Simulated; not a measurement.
# Renormalisation factor Z and static Coulomb hole of α-quartz from a single plasmon pole

A G₀W₀ run on α-quartz gives me a renormalisation factor Z at each band edge, and I want to know whether its size makes sense. The linearised quasiparticle shift is Z times the difference between the self-energy and the exchange-correlation potential, so a relative error in Z passes straight into the correction of the band edge. I also want the depth of the static Coulomb hole, the energy an electron gains by polarising its surroundings.

## One pole for each wavenumber

The correlation part of the screened interaction is $W^c=v(q)[\varepsilon^{-1}(q,\omega)-1]$. I replace its whole loss spectrum by one pole:

$$\varepsilon^{-1}(q,\omega)-1=\frac{\omega_p^2}{\omega^2-\tilde\omega_q^2},\qquad \tilde\omega_q=\frac{\omega_p}{\sqrt{1-\varepsilon^{-1}(q,0)}}$$

The numerator satisfies the f-sum rule, and the static limit fixes the pole.

In the self-energy, each intermediate state $\varepsilon'$ then contributes a pole at $\varepsilon'-\hbar\tilde\omega_q$ if filled, or $\varepsilon'+\hbar\tilde\omega_q$ if empty. Its weight is $v(q)(1-\varepsilon^{-1})\hbar\tilde\omega_q/2$ times the squared overlap. Near the gap both kinds give a negative slope, $-\text{weight}/(\hbar\tilde\omega_q+|\varepsilon'-\varepsilon|)^2$.

I put one typical energy for all the $|\varepsilon'-\varepsilon|$, so that completeness sums the overlaps to one. For that energy I take the recoil $\hbar^2q^2/2m_0$, the mean kinetic energy added by a momentum $\hbar q$ when the directions of $q$ are averaged. I also keep only the diagonal screening, as if the crystal were homogeneous. With $v(q)=4\pi(e^2/4\pi\varepsilon_0)/q^2$ the factors of $q^2$ cancel:

$$-\Sigma'=\frac{2}{\pi}\frac{e^2}{4\pi\varepsilon_0}\int dq\,\frac{(1-\varepsilon^{-1})\,\hbar\tilde\omega_q}{2\left(\hbar\tilde\omega_q+\hbar^2q^2/2m_0\right)^2},\qquad Z=\frac{1}{1-\Sigma'}$$

The static Coulomb hole is half the induced potential at the electron's own position:

$$\Sigma_{COH}=-\frac{1}{\pi}\frac{e^2}{4\pi\varepsilon_0}\int dq\,(1-\varepsilon^{-1})$$

## Numbers

The cell is the measured one; the starting structure came from the Crystallography Open Database.

| quantity | symbol | value | unit | origin |
| --- | --- | --- | --- | --- |
| volume of the cell | $V$ | 113.2 | Å³ | from the cell |
| valence electrons in the cell: 3 Si × 4 + 6 O × 6 | $N$ | 48 | – | counted from the periodic table |
| origin of the cell | $\text{cell}$ | measured (diffraction) | – | structure |
| k-point mesh of the calculation | $\mathbf{k}$ | 6×6×4 | – | setting of the run |
| Kohn-Sham gap on the mesh | $E_g$ | 5.749 | eV | computed [1] |
| electrons treated explicitly in the calculation | $N_{calc}$ | 48 | – | computed [1] |
| width of the intervals in q | $\Delta q$ | 0.5 | 1/Å | chosen condition |

[1] Computed: unnamed code, G0W0 on LDA, plane waves, PAW.

Constants: $\hbar^2/2m_0$ = 3.81 eV Å²; $e^2/4\pi\varepsilon_0$ = 14.4 eV Å.

The valence density is

$$n=\frac{N}{V}=\frac{48}{113.2\ \text{Å}^3}=0.4240\ \text{Å}^{-3}$$

and the plasma energy is

$$\hbar\omega_p=\sqrt{8\pi n\,\frac{e^2}{4\pi\varepsilon_0}\,\frac{\hbar^2}{2m_0}}=\sqrt{8\pi\times0.4240\times14.40\times3.810}\ \text{eV}=24.18\ \text{eV}$$

The static screening comes from the run itself, in the random-phase approximation (RPA). My check therefore concerns the frequency dependence and the treatment of the states, not the strength of the screening.

static RPA inverse dielectric function (diagonal, interpolated between bins of ∣q+G∣, with 1/ε∞ at q = 0) and the integrand (computed: unnamed code, G0W0 on LDA, plane waves, PAW):

| q (1/Å) | 1/ε | ħω̃ (eV) | recoil (eV) | integrand (1/eV) |
| --- | --- | --- | --- | --- |
| 0.25 | 0.425 | 31.9 | 0.238 | 0.00888 |
| 0.75 | 0.485 | 33.7 | 2.14 | 0.00676 |
| 1.25 | 0.571 | 36.9 | 5.95 | 0.00431 |
| 1.75 | 0.663 | 41.7 | 11.7 | 0.00247 |
| 2.25 | 0.745 | 47.9 | 19.3 | 0.00135 |
| 2.75 | 0.810 | 55.5 | 28.8 | 7.42×10⁻⁴ |
| 3.25 | 0.858 | 64.2 | 40.2 | 4.18×10⁻⁴ |
| 3.75 | 0.892 | 73.6 | 53.6 | 2.46×10⁻⁴ |
| 4.25 | 0.918 | 84.4 | 68.8 | 1.47×10⁻⁴ |

For the first row, $\varepsilon^{-1}=0.425$, so $\hbar\tilde\omega=24.18/\sqrt{1-0.425}=31.9$ eV. The recoil is $3.81\times0.25^2=0.238$ eV, and the integrand is

$$\frac{(1-0.425)\times31.9}{2(31.9+0.238)^2}=0.00888\ \text{eV}^{-1}$$

The other rows follow in the same way. The wavenumbers are midpoints of intervals of width $0.5\ \text{Å}^{-1}$, so I add the last column, which gives $0.0253\ \text{eV}^{-1}$, and multiply by the width:

$$-\Sigma'=\frac{2\times14.40}{\pi}\times0.0253\times0.5=0.116$$

The units cancel, as they must for a slope of energy against energy. Then

$$Z=\frac{1}{1+0.116}=0.896,\qquad 1-Z=0.10$$

About a tenth of the spectral weight goes to satellites and background.

For the Coulomb hole I add $1-\varepsilon^{-1}$ over the rows and get 2.63:

$$\Sigma_{COH}=-\frac{14.40}{\pi}\times2.63\times0.5\ \text{eV}=-6.03\ \text{eV}$$

This sum is less complete than the one for the slope. At large $q$ the pole should approach the recoil energy, so that $1-\varepsilon^{-1}$ falls as $q^{-4}$; such a tail would deepen the hole by roughly half an electronvolt. The last rows still fall more slowly than that, but the full calculation shows the fall steepening further out, so this rough size holds. On the other hand, the static form overstates the correlation energy at large $q$: keeping the recoil would multiply each term by $\hbar\tilde\omega/(\hbar\tilde\omega+\hbar^2q^2/2m_0)$, which is little more than one half in the last row. I have no reference value for the hole.

| step | symbol | value | unit |
| --- | --- | --- | --- |
| valence-electron density | $n$ | 0.4240 | 1/Å³ |
| free-electron plasma energy | $\hbar\omega_p$ | 24.18 | eV |
| sum of the integrand | $\sum f$ | 0.0253 | 1/eV |
| minus the slope of the self-energy | $-\Sigma'$ | 0.116 | – |
| renormalisation factor | $Z$ | 0.896 | – |
| sum of 1 − 1/ε over the intervals | $\sum(1 - \varepsilon^{-1})$ | 2.63 | – |
| static Coulomb hole up to the end of the table | $\Sigma_{COH}$ | −6.03 | eV |
| weight moved to satellites and background | $1 - Z$ | 0.10 | – |

## Against the full frequency dependence

| quantity | estimate | reference | unit | estimate less reference |
| --- | --- | --- | --- | --- |
| Z, against G₀W₀ with full frequency dependence at the valence-band top | 0.896 | 0.803 (a) | – | +0.0930 (+11.6 %) |
| Z, against the conduction-band bottom | 0.896 | 0.864 (a) | – | +0.032 (+3.7 %) |
| slope, against the mean of the two edges | 0.116 | 0.201 (a) | – | −0.0850 (−42 %) |

(a) Full calculation, as in [1].

The reference is a G₀W₀ calculation on LDA states, not a measurement. My Z is too high at both edges, by 0.032 at the conduction-band bottom and by 0.0930 at the valence-band top. Because Z is near one, it hides much of the error. The reference slope at each edge follows from $-\Sigma'=1/Z-1$, and my slope is 42 % below the mean of the two.

The recoil cannot be the whole cause. If I drop it, each integrand becomes $(1-\varepsilon^{-1})/(2\hbar\tilde\omega)$ and the slope rises by roughly a third, to about 0.15, still short of 0.201.

The single pole errs in the right direction, and this can be argued from the sum rules. A real loss spectrum spreads the static response over many energies $E$, with the mean of $E^2$ fixed at $(\hbar\tilde\omega)^2$. Where the recoil is small, the slope contains the mean of $1/E$, which is never less than $1/\hbar\tilde\omega$. One pole thus gives the smallest slope that both conditions allow. In quartz the spread is wide: interband excitations can begin near the Kohn-Sham gap of 5.749 eV, while my lowest tabulated pole lies at 31.9 eV. Lowering all the poles by 10 % at fixed static screening would raise the slope by about 9 %.

The difference of about 0.06 between the two reference values of Z is out of reach for a model that gives one Z for both edges. The valence top consists of oxygen lone-pair states, localised where the electrons are dense, while the conduction bottom is more extended. I take this to be the main reason for the larger miss at the valence top, though I have not shown it separately.

So the estimate supports a Z somewhat below one, but I would not use 0.896 to correct the valence edge: with the same self-energy difference, the shift would come out 11.6 % too large. The model should do worse still for localised states with strong low-energy excitations. It also fails for states so far from the gap that the pole denominators can vanish.

## Next check

The same pole predicts the energy lost by a fast electron that excites the crystal at small wavenumber. A measured loss spectrum would test the pole's position and the spread around it without involving the overlaps or the recoil.

The run (G0W0, LDA, SiO2, 9 atoms, k-mesh 6×6×4, cutoff 420 eV, 472 empty bands, screening cutoff 150 eV, contour deformation) took 1.7 min on 1 × NVIDIA H100 80GB HBM3 (shared by up to 6 runs) with 3 threads of AMD EPYC 7R13 (Zen 3), shared host.
